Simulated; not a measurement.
# ZnCdSe2: band edges against volume, part 4 of 5

How does the volume move the gap of ZnCdSe2? The cell was relaxed beforehand at this level; its volume lies 6.0 % under that of the starting entry.

DFT PBEsol, scalar-relativistic, plane waves, PAW.

So far, gap on the ground-state mesh (eV): step 2 (tighter thresholds) 0.656; step 3 (another volume, V/V0 1.06) 0.532; step 5 (curvature at the band edges, V/V0 1.06) 0.532; step 8 (effective masses, V/V0 1.03) 0.593.

### Step 11. Curvature at the band edges, V/V0 0.97

Input file input.yaml:

```yaml
crystal:
  lattice:
    - [4.0773659172, -2.786e-07, 0.0]
    - [-2.0386827173, 3.5311026041, 0.0]
    - [0.0, 0.0, 6.7772439507]
  atoms:
    - { symbol: Zn, position: [0.0, 0.0, 0.001661532] }
    - { symbol: Cd, position: [0.6666666667, 0.3333333333, 0.4920397535] }
    - { symbol: Se, position: [0.6666666667, 0.3333333333, 0.1091192025] }
    - { symbol: Se, position: [0.0, 0.0, 0.6451795119] }
kpoints:
  mp_grid: { grid: [12, 12, 6] }
hamiltonian:
  xc: pbesol
scf:
  occupations: { method: gaussian, width: 0.01 }
  n_extra_bands: 10
output:
  eigenvalues: true
  eigenstates:
    kpoints:
      - [0.0, 0.0, 0.0]
      - [0.005191464, -0.002595731, 0.0]
      - [0.0, 0.004495939, 0.0]
      - [0.0, 0.0, 0.008629055]
      - [0.003670919, 0.00134365, 0.0]
      - [0.003670919, -0.005014569, 0.0]
      - [0.003670919, -0.001835459, 0.006101663]
      - [0.003670919, -0.001835459, -0.006101663]
      [... 98 more points cut here ...]
checkpoint:
  read: start.run
  write: ck
  compress: false
  write_wavefunctions: false
  write_every: 100000
```

Command:

```console
$ dft run input.yaml --threads 4 --pin off --max-ram 8192MiB --backend cpu --events-out ev --progress --plain --runs-dir out
```

Numbers of over 12 decimals in the logs are rounded to 6 here.

The program printed:

```text
[...]
Crystal: 4 atoms, lattice volume = 97.576 Å³
Basis set: ecut = 420 eV, 1919 PW (Γ)
Bands: 42, of which v1, the nominal top of the filled ones, is band 32 counted from 1 (31 counted from 0)
Symmetry: 6 space group operations
[...]
k-points: 100 of 864 (time reversal used)
[...]
--- Band table (eV; the first three rows and the last of 100) ---
  k-point 0: bands = [... 28 lower, 6.6853, 7.4585, 7.7628, 7.7628, 8.4834, 10.0439, 13.3137, 13.3137, ... 6 higher]
  k-point 1: bands = [... 28 lower, 6.7288, 6.7288, 7.7062, 7.7062, 9.1065, 10.1337, 13.2596, 13.3515, ... 6 higher]
  k-point 2: bands = [... 28 lower, 6.8344, 6.8344, 7.5746, 7.5746, 9.6798, 10.4563, 12.9473, 13.4539, ... 6 higher]
  k-point 99: bands = [... 28 lower, 4.4592, 5.0502, 6.2196, 6.3518, 11.2376, 11.3759, 13.0176, 13.6439, ... 6 higher]
[key lines of the parts left out:]
SCF converged after 2 iterations
Free energy (F): -22315.739438 eV
Fermi energy:    8.123125 eV
```

Wall time 12 s (4 threads of Arm Neoverse V2, shared host); peak memory 0.66 GiB.

At V/V0 = 0.97 the gap is 0.72 eV, from Γ to Γ, against 0.59 eV (Γ to Γ) at 1.03.

### Step 12. Another volume, V/V0 0.94

The next volume of the series.

The cell differs from the one that the last finished run ended in (a 4.077 → 4.039 Å, b 4.077 → 4.039 Å, c 6.777 → 6.692 Å).

Input file input.yaml:

```yaml
crystal:
  lattice:
    - [4.0393905066, -2.76e-07, 0.0]
    - [-2.0196950143, 3.4982149325, 0.0]
    - [0.0, 0.0, 6.6917072583]
  atoms:
    - { symbol: Zn, position: [0.0, 0.0, 0.0011641984] }
    - { symbol: Cd, position: [0.6666666667, 0.3333333333, 0.4933256997] }
    - { symbol: Se, position: [0.6666666667, 0.3333333333, 0.1093128374] }
    - { symbol: Se, position: [0.0, 0.0, 0.6441972644] }
kpoints:
  mp_grid: { grid: [12, 12, 6] }
hamiltonian:
  xc: pbesol
scf:
  occupations: { method: gaussian, width: 0.02 }
output:
  forces: true
  stress: true
  eigenvalues: true
relax:
  adjacent_minimum: "off"
  f_tol: 0.001
  max_steps: 60
  cell: { stress_tol: 0.02, fix: [volume] }
```

The program printed:

```text
[...]
Crystal: 4 atoms, lattice volume = 94.558 Å³
Basis set: ecut = 420 eV, 1835 PW (Γ), exchange–correlation on 54×54×90 points (8 copies of the dense FFT grid, shifted against one another)
Bands: 39, of which v1, the nominal top of the filled ones, is band 32 counted from 1 (31 counted from 0)
Symmetry: 6 space group operations
[...]
k-points: 100 of 864 (time reversal used)
[...]
cell:  # Å, volume = 94.5582 Å³
    - [4.029535, -2.7531331562712504e-7, 7.312748647744635e-19]
    - [-2.014767, 3.489679, -3.656374323872299e-19]
    - [1.2114395259490255e-18, 0, 6.724482]
  atoms:
    - { symbol: Zn, position: [-2.7638586080614036e-17, 0, 0.00211833] }
    - { symbol: Cd, position: [0.666667, 0.333333, 0.490636] }
    - { symbol: Se, position: [0.666667, 0.333333, 0.108953] }
    - { symbol: Se, position: [-2.7498632381578108e-17, 0, 0.646293] }
[key lines of the parts left out:]
SCF converged after 7 iterations
Free energy (F): -22315.685157 eV
Fermi energy:    8.646016 eV
P = ⅓ Tr σ = 3.9886 GPa (39.886 kbar)
```

Wall time 34 s (4 threads); peak memory 0.68 GiB; 2.2 min of CPU time.

Relaxation path:

```
step  energy less that of the first step (eV)  largest force component (eV/Å)  pressure (GPa)  volume (Å³)
   1                                   0.0000                          0.1061            4.12        94.56
   2                                  -0.0021                          0.0152            4.01        94.56
   3                                  -0.0022                          0.0023            3.99        94.56
   4                                  -0.0022                          0.0009            3.99        94.56
  5*                                  -0.0022                          0.0009            3.99        94.56
```

Relaxation steps marked * repeat the geometry before them on a plane-wave basis chosen anew for their cell, so energy and pressure can jump there.

Forces are held to the 6 operations that the run works with; a distortion that breaks them can't arise in this run.

```
conventional cell, symmetrised  before  after  change
                         a (Å)   4.039  4.030  -0.2 %
                         b (Å)   4.039  4.030  -0.2 %
                         c (Å)   6.692  6.724  +0.5 %
              volume (Å³/atom)   23.64  23.64  +0.0 %
```

The atoms that moved most (Å, as changes of fractional coordinates times the final cell):

```
atom     dx     dy      dz  length
 Cd2  0.000  0.000  -0.018   0.018
 Se4  0.000  0.000   0.014   0.014
 Zn1  0.000  0.000   0.006   0.006
```

The relaxation ends with a largest force component of 9.3e-4 eV/Å.

### Step 13. Band mesh and path, V/V0 0.94

Input file input.yaml:

```yaml
crystal:
  lattice:
    - [4.0295345257, -2.753e-07, 0.0]
    - [-2.0147670244, 3.4896794023, 0.0]
    - [0.0, 0.0, 6.7244822586]
  atoms:
    - { symbol: Zn, position: [0.0, 0.0, 0.0021183271] }
    - { symbol: Cd, position: [0.6666666667, 0.3333333333, 0.4906357124] }
    - { symbol: Se, position: [0.6666666667, 0.3333333333, 0.1089531504] }
    - { symbol: Se, position: [0.0, 0.0, 0.64629281] }
kpoints:
  mp_grid: { grid: [12, 12, 6] }
  band_path:
    path:
      - [[0.0, 0.0, 0.0], [0.5, 0.0, 0.0], [0.33333333, 0.33333333, 0.0], [0.0, 0.0, 0.0], [0.0, 0.0, 0.5], [0.5, 0.0, 0.5], [0.33333333, 0.33333333, 0.5], [0.0, 0.0, 0.5]]
      - [[0.5, 0.0, 0.5], [0.5, 0.0, 0.0]]
      - [[0.33333333, 0.33333333, 0.5], [0.33333333, 0.33333333, 0.0]]
    npoints: 8
hamiltonian:
  xc: pbesol
scf:
  occupations: { method: gaussian, width: 0.01 }
  n_extra_bands: 10
output:
  eigenvalues: true
  boltztrap: { nscf_kmesh: [12, 12, 6] }
checkpoint:
  read: start.run
  write: ck
  compress: false
  write_wavefunctions: false
  write_every: 100000
```

The program printed:

```text
[...]
Crystal: 4 atoms, lattice volume = 94.558 Å³
Basis set: ecut = 420 eV, 1859 PW (Γ)
Bands: 42, of which v1, the nominal top of the filled ones, is band 32 counted from 1 (31 counted from 0)
Symmetry: 6 space group operations
[...]
k-points: 100 of 864 (time reversal used)
[...]
--- Band table (eV; the first three rows and the last of 100) ---
  k-point 0: bands = [... 28 lower, 7.1081, 7.9058, 8.2527, 8.2527, 9.0390, 10.5859, 13.7800, 13.7800, ... 6 higher]
  k-point 1: bands = [... 28 lower, 7.1530, 7.1638, 8.1934, 8.1934, 9.6566, 10.6784, 13.7104, 13.8182, ... 6 higher]
  k-point 2: bands = [... 28 lower, 7.2613, 7.2613, 8.0566, 8.0566, 10.2212, 11.0203, 13.4158, 13.9207, ... 6 higher]
  k-point 99: bands = [... 28 lower, 4.7482, 5.4103, 6.6143, 6.7316, 11.7356, 11.8487, 13.4345, 14.0968, ... 6 higher]
[key lines of the parts left out:]
SCF converged after 2 iterations
Free energy (F): -22315.685182 eV
Fermi energy:    8.645893 eV
```

The job ended after 14 s (4 threads; peak memory 0.64 GiB; 53 s of CPU time).

Electronic bands along the path, in eV, zero at the Fermi level of the run; v1 is the highest filled band, c1 the lowest empty one:

```
    point     v4     v3     v2     v1    c1    c2    c3    c4
        Γ  -1.54  -0.74  -0.39  -0.39  0.39  1.94  5.13  5.13
  halfway  -2.82  -2.27  -1.22  -0.85  2.30  3.02  4.66  5.46
        M  -3.86  -2.85  -2.33  -1.29  2.41  3.03  4.04  5.76
  halfway  -3.90  -3.30  -2.46  -1.97  3.46  3.63  4.00  5.91
        K  -4.39  -2.99  -2.86  -2.54  3.07  4.70  4.87  6.32
  halfway  -3.29  -2.61  -1.39  -1.25  2.83  3.88  4.41  4.75
        Γ  -1.54  -0.74  -0.39  -0.39  0.39  1.94  5.13  5.13
  halfway  -1.44  -1.44  -0.52  -0.52  1.36  2.17  4.89  5.22
        A  -1.31  -1.31  -0.67  -0.67  1.71  2.62  4.73  5.35
  halfway  -2.55  -2.10  -1.96  -1.26  2.63  3.26  4.23  5.12
        L  -2.49  -2.37  -2.20  -1.77  2.04  2.38  3.76  4.60
  halfway  -3.31  -2.67  -2.15  -1.93  2.73  2.89  4.41  5.16
        H  -3.90  -3.24  -2.03  -1.91  3.09  3.20  4.79  5.45
  halfway  -2.55  -2.37  -2.07  -1.73  3.07  3.65  4.29  5.14
        A  -1.31  -1.31  -0.67  -0.67  1.71  2.62  4.73  5.35
jump to L  -2.49  -2.37  -2.20  -1.77  2.04  2.38  3.76  4.60
  halfway  -3.27  -2.71  -2.05  -1.50  2.06  2.72  4.36  5.01
        M  -3.86  -2.85  -2.33  -1.29  2.41  3.03  4.04  5.76
jump to H  -3.90  -3.24  -2.03  -1.91  3.09  3.20  4.79  5.45
  halfway  -4.20  -2.84  -2.45  -2.44  3.66  3.86  3.98  5.89
        K  -4.39  -2.99  -2.86  -2.54  3.07  4.70  4.87  6.32
```

On this path the gap is direct, 0.79 eV, with the valence top at Γ and the conduction bottom at Γ.

### Step 14. Effective masses, V/V0 0.94

input.yaml, the sections that differ from step 13:

```yaml
kpoints:
  mp_grid: { grid: [12, 12, 6] }
output:
  eigenvalues: true
  eigenstates:
    kpoints:
      - [0.0, 0.0, 0.0]
      - [0.005130563, -0.002565281, 0.0]
      - [0.0, 0.004443198, 0.0]
      - [0.0, 0.0, 0.008561877]
      - [0.003627855, 0.001327888, 0.0]
      - [0.003627856, -0.004955743, 0.0]
      - [0.003627856, -0.001813928, 0.006054161]
      - [0.003627856, -0.001813928, -0.006054161]
      [... 98 more points cut here ...]
# crystal, hamiltonian, scf, checkpoint: as in step 13
```

The program printed:

```text
[...]
Crystal: 4 atoms, lattice volume = 94.558 Å³
Basis set: ecut = 420 eV, 1859 PW (Γ)
Bands: 42, of which v1, the nominal top of the filled ones, is band 32 counted from 1 (31 counted from 0)
Symmetry: 6 space group operations
[...]
k-points: 100 of 864 (time reversal used)
[...]
--- Band table (eV; the first three rows and the last of 100) ---
  k-point 0: bands = [... 28 lower, 7.1081, 7.9058, 8.2527, 8.2527, 9.0390, 10.5859, 13.7800, 13.7800, ... 6 higher]
  k-point 1: bands = [... 28 lower, 7.1530, 7.1638, 8.1934, 8.1934, 9.6566, 10.6784, 13.7104, 13.8182, ... 6 higher]
  k-point 2: bands = [... 28 lower, 7.2613, 7.2613, 8.0566, 8.0566, 10.2212, 11.0203, 13.4158, 13.9207, ... 6 higher]
  k-point 99: bands = [... 28 lower, 4.7482, 5.4103, 6.6143, 6.7316, 11.7356, 11.8487, 13.4345, 14.0968, ... 6 higher]
[key lines of the parts left out:]
SCF converged after 2 iterations
Free energy (F): -22315.685182 eV
Fermi energy:    8.645893 eV
```

Elapsed: 12 s, on 4 threads; peak memory 0.64 GiB.

At V/V0 = 0.94 the gap is 0.79 eV, from Γ to Γ, against 0.72 eV (Γ to Γ) at 0.97.

### Step 15. Another volume, V/V0 0.9

The next volume of the series.

The cell differs from the one that the last finished run ended in (a 4.030 → 3.981 Å, b 4.030 → 3.981 Å, c 6.724 → 6.595 Å).

Input file input.yaml:

```yaml
crystal:
  lattice:
    - [3.9812616978, -2.72e-07, 0.0]
    - [-1.9906306133, 3.4478739055, 0.0]
    - [0.0, 0.0, 6.5954103118]
  atoms:
    - { symbol: Zn, position: [0.0, 0.0, 0.0011641984] }
    - { symbol: Cd, position: [0.6666666667, 0.3333333333, 0.4933256997] }
    - { symbol: Se, position: [0.6666666667, 0.3333333333, 0.1093128374] }
    - { symbol: Se, position: [0.0, 0.0, 0.6441972644] }
kpoints:
  mp_grid: { grid: [12, 12, 6] }
hamiltonian:
  xc: pbesol
scf:
  occupations: { method: gaussian, width: 0.02 }
output:
  forces: true
  stress: true
  eigenvalues: true
relax:
  adjacent_minimum: "off"
  f_tol: 0.001
  max_steps: 60
  cell: { stress_tol: 0.02, fix: [volume] }
```

The program printed:

```text
[...]
Crystal: 4 atoms, lattice volume = 90.534 Å³
Basis set: ecut = 420 eV, 1763 PW (Γ), exchange–correlation on 54×54×90 points (8 copies of the dense FFT grid, shifted against one another)
Bands: 39, of which v1, the nominal top of the filled ones, is band 32 counted from 1 (31 counted from 0)
Symmetry: 6 space group operations
[...]
k-points: 100 of 864 (time reversal used)
[...]
cell:  # Å, volume = 90.5345 Å³
    - [3.962573, -2.7074678537893284e-7, 0]
    - [-1.981286, 3.431689, 0]
    - [0, 0, 6.657770]
  atoms:
    - { symbol: Zn, position: [-2.7755575615628914e-17, 0, 0.00251357] }
    - { symbol: Cd, position: [0.666667, 0.333333, 0.488529] }
    - { symbol: Se, position: [0.666667, 0.333333, 0.108926] }
    - { symbol: Se, position: [-2.775557561562892e-17, 0, 0.648031] }
[key lines of the parts left out:]
SCF converged after 7 iterations
Free energy (F): -22315.542757 eV
Fermi energy:    9.399026 eV
P = ⅓ Tr σ = 7.4803 GPa (74.803 kbar)
```

Wall time 40 s (4 threads); peak memory 0.67 GiB; 2.6 min of CPU time.

The relaxation ends with a largest force component of 9.5e-4 eV/Å.

### Step 16. Bands over the whole zone, V/V0 0.9

Input file input.yaml:

```yaml
crystal:
  lattice:
    - [3.9625727961, -2.707e-07, 0.0]
    - [-1.9812861636, 3.4316888411, 0.0]
    - [0.0, 0.0, 6.6577696189]
  atoms:
    - { symbol: Zn, position: [0.0, 0.0, 0.002513568] }
    - { symbol: Cd, position: [0.6666666667, 0.3333333333, 0.4885294465] }
    - { symbol: Se, position: [0.6666666667, 0.3333333333, 0.108926019] }
    - { symbol: Se, position: [0.0, 0.0, 0.6480309664] }
kpoints:
  mp_grid: { grid: [12, 12, 6] }
  band_path:
    path:
      - [[0.0, 0.0, 0.0], [0.5, 0.0, 0.0], [0.33333333, 0.33333333, 0.0], [0.0, 0.0, 0.0], [0.0, 0.0, 0.5], [0.5, 0.0, 0.5], [0.33333333, 0.33333333, 0.5], [0.0, 0.0, 0.5]]
      - [[0.5, 0.0, 0.5], [0.5, 0.0, 0.0]]
      - [[0.33333333, 0.33333333, 0.5], [0.33333333, 0.33333333, 0.0]]
    npoints: 8
hamiltonian:
  xc: pbesol
scf:
  occupations: { method: gaussian, width: 0.01 }
  n_extra_bands: 10
output:
  eigenvalues: true
  boltztrap: { nscf_kmesh: [12, 12, 6] }
checkpoint:
  read: start.run
  write: ck
  compress: false
  write_wavefunctions: false
  write_every: 100000
```

The program printed:

```text
[...]
Crystal: 4 atoms, lattice volume = 90.534 Å³
Basis set: ecut = 420 eV, 1763 PW (Γ)
Bands: 42, of which v1, the nominal top of the filled ones, is band 32 counted from 1 (31 counted from 0)
Symmetry: 6 space group operations
[...]
k-points: 100 of 864 (time reversal used)
[...]
--- Band table (eV; the first three rows and the last of 100) ---
  k-point 0: bands = [... 28 lower, 7.7245, 8.5460, 8.9615, 8.9615, 9.8363, 11.3724, 14.4551, 14.4551, ... 6 higher]
  k-point 1: bands = [... 28 lower, 7.7714, 7.7940, 8.8983, 8.8983, 10.4511, 11.4654, 14.3537, 14.4943, ... 6 higher]
  k-point 2: bands = [... 28 lower, 7.8842, 7.8842, 8.7534, 8.7534, 11.0080, 11.8305, 14.0879, 14.5977, ... 6 higher]
  k-point 99: bands = [... 28 lower, 5.1686, 5.9310, 7.1788, 7.2731, 12.4415, 12.5126, 14.0221, 14.7348, ... 6 higher]
[key lines of the parts left out:]
SCF converged after 2 iterations
Free energy (F): -22315.542786 eV
Fermi energy:    9.398916 eV
```

Elapsed: 13 s, on 4 threads; peak memory 0.63 GiB; 52 s of CPU time.

### Step 17. Effective masses, V/V0 0.9

input.yaml, the sections that differ from step 16:

```yaml
kpoints:
  mp_grid: { grid: [12, 12, 6] }
output:
  eigenvalues: true
  eigenstates:
    kpoints:
      - [0.0, 0.0, 0.0]
      - [0.005045304, -0.002522652, 0.0]
      - [0.0, 0.004369362, 0.0]
      - [0.0, 0.0, 0.008476936]
      - [0.003567569, 0.001305821, 0.0]
      - [0.003567569, -0.00487339, 0.0]
      - [0.003567569, -0.001783784, 0.005994099]
      - [0.003567569, -0.001783784, -0.005994099]
      [... 98 more points cut here ...]
# crystal, hamiltonian, scf, checkpoint: as in step 16
```

The program printed:

```text
[...]
Crystal: 4 atoms, lattice volume = 90.534 Å³
Basis set: ecut = 420 eV, 1763 PW (Γ)
Bands: 42, of which v1, the nominal top of the filled ones, is band 32 counted from 1 (31 counted from 0)
Symmetry: 6 space group operations
[...]
k-points: 100 of 864 (time reversal used)
[...]
--- Band table (eV; the first three rows and the last of 100) ---
  k-point 0: bands = [... 28 lower, 7.7245, 8.5460, 8.9615, 8.9615, 9.8363, 11.3724, 14.4551, 14.4551, ... 6 higher]
  k-point 1: bands = [... 28 lower, 7.7714, 7.7940, 8.8983, 8.8983, 10.4511, 11.4654, 14.3537, 14.4943, ... 6 higher]
  k-point 2: bands = [... 28 lower, 7.8842, 7.8842, 8.7534, 8.7534, 11.0080, 11.8305, 14.0879, 14.5977, ... 6 higher]
  k-point 99: bands = [... 28 lower, 5.1686, 5.9310, 7.1788, 7.2731, 12.4415, 12.5126, 14.0221, 14.7348, ... 6 higher]
[key lines of the parts left out:]
SCF converged after 2 iterations
Free energy (F): -22315.542786 eV
Fermi energy:    9.398916 eV
```

Elapsed: 11 s, on 4 threads; peak memory 0.63 GiB; 44 s of CPU time.

At V/V0 = 0.9 the gap is 0.87 eV, from Γ to Γ, against 0.79 eV (Γ to Γ) at 0.94.

### Step 18. Another volume, V/V0 0.85

The next volume of the series.

The cell differs from the one that the last finished run ended in (a 3.963 → 3.906 Å, b 3.963 → 3.906 Å, c 6.658 → 6.471 Å).

Input file input.yaml:

```yaml
crystal:
  lattice:
    - [3.9061255467, -2.669e-07, 0.0]
    - [-1.9530625422, 3.3828040873, 0.0]
    - [0.0, 0.0, 6.470938779]
  atoms:
    - { symbol: Zn, position: [0.0, 0.0, 0.0011641984] }
    - { symbol: Cd, position: [0.6666666667, 0.3333333333, 0.4933256997] }
    - { symbol: Se, position: [0.6666666667, 0.3333333333, 0.1093128374] }
    - { symbol: Se, position: [0.0, 0.0, 0.6441972644] }
kpoints:
  mp_grid: { grid: [12, 12, 6] }
hamiltonian:
  xc: pbesol
scf:
  occupations: { method: gaussian, width: 0.02 }
output:
  forces: true
  stress: true
  eigenvalues: true
relax:
  adjacent_minimum: "off"
  f_tol: 0.001
  max_steps: 60
  cell: { stress_tol: 0.02, fix: [volume] }
```

The program printed:

```text
[...]
Crystal: 4 atoms, lattice volume = 85.505 Å³
Basis set: ecut = 420 eV, 1689 PW (Γ), exchange–correlation on 54×54×90 points (8 copies of the dense FFT grid, shifted against one another)
Bands: 39, of which v1, the nominal top of the filled ones, is band 32 counted from 1 (31 counted from 0)
Symmetry: 6 space group operations
[...]
k-points: 100 of 864 (time reversal used)
[...]
cell:  # Å, volume = 85.5048 Å³
    - [3.872004, -2.645729730512674e-7, 0]
    - [-1.936002, 3.353254, 0]
    - [0, 0, 6.585491]
  atoms:
    - { symbol: Zn, position: [-2.7755575615628907e-17, 0, 0.00247172] }
    - { symbol: Cd, position: [0.666667, 0.333333, 0.485462] }
    - { symbol: Se, position: [0.666667, 0.333333, 0.109356] }
    - { symbol: Se, position: [-2.7755575615628914e-17, 0, 0.650711] }
[key lines of the parts left out:]
SCF converged after 8 iterations
Free energy (F): -22315.224061 eV
Fermi energy:    10.440779 eV
P = ⅓ Tr σ = 13.0805 GPa (130.805 kbar)
```

The job ended after 50 s (4 threads; peak memory 0.66 GiB; 3.3 min of CPU time).

The relaxation ends with a largest force component of 2.5e-5 eV/Å.

(Continued in part 5 of 5.)

[Launcher and loader lines and one remark on files are left out of these logs.]

[Logs are printed without paths, hosts, clocks, repeated set-up lines and the standing remarks that a program may print on its own settings, such as how far it seeks lower states.]

[Hosts, paths, dates, database ids (printed as entryN), source tags and the programs' standing remarks are cut or masked in the printed files.]
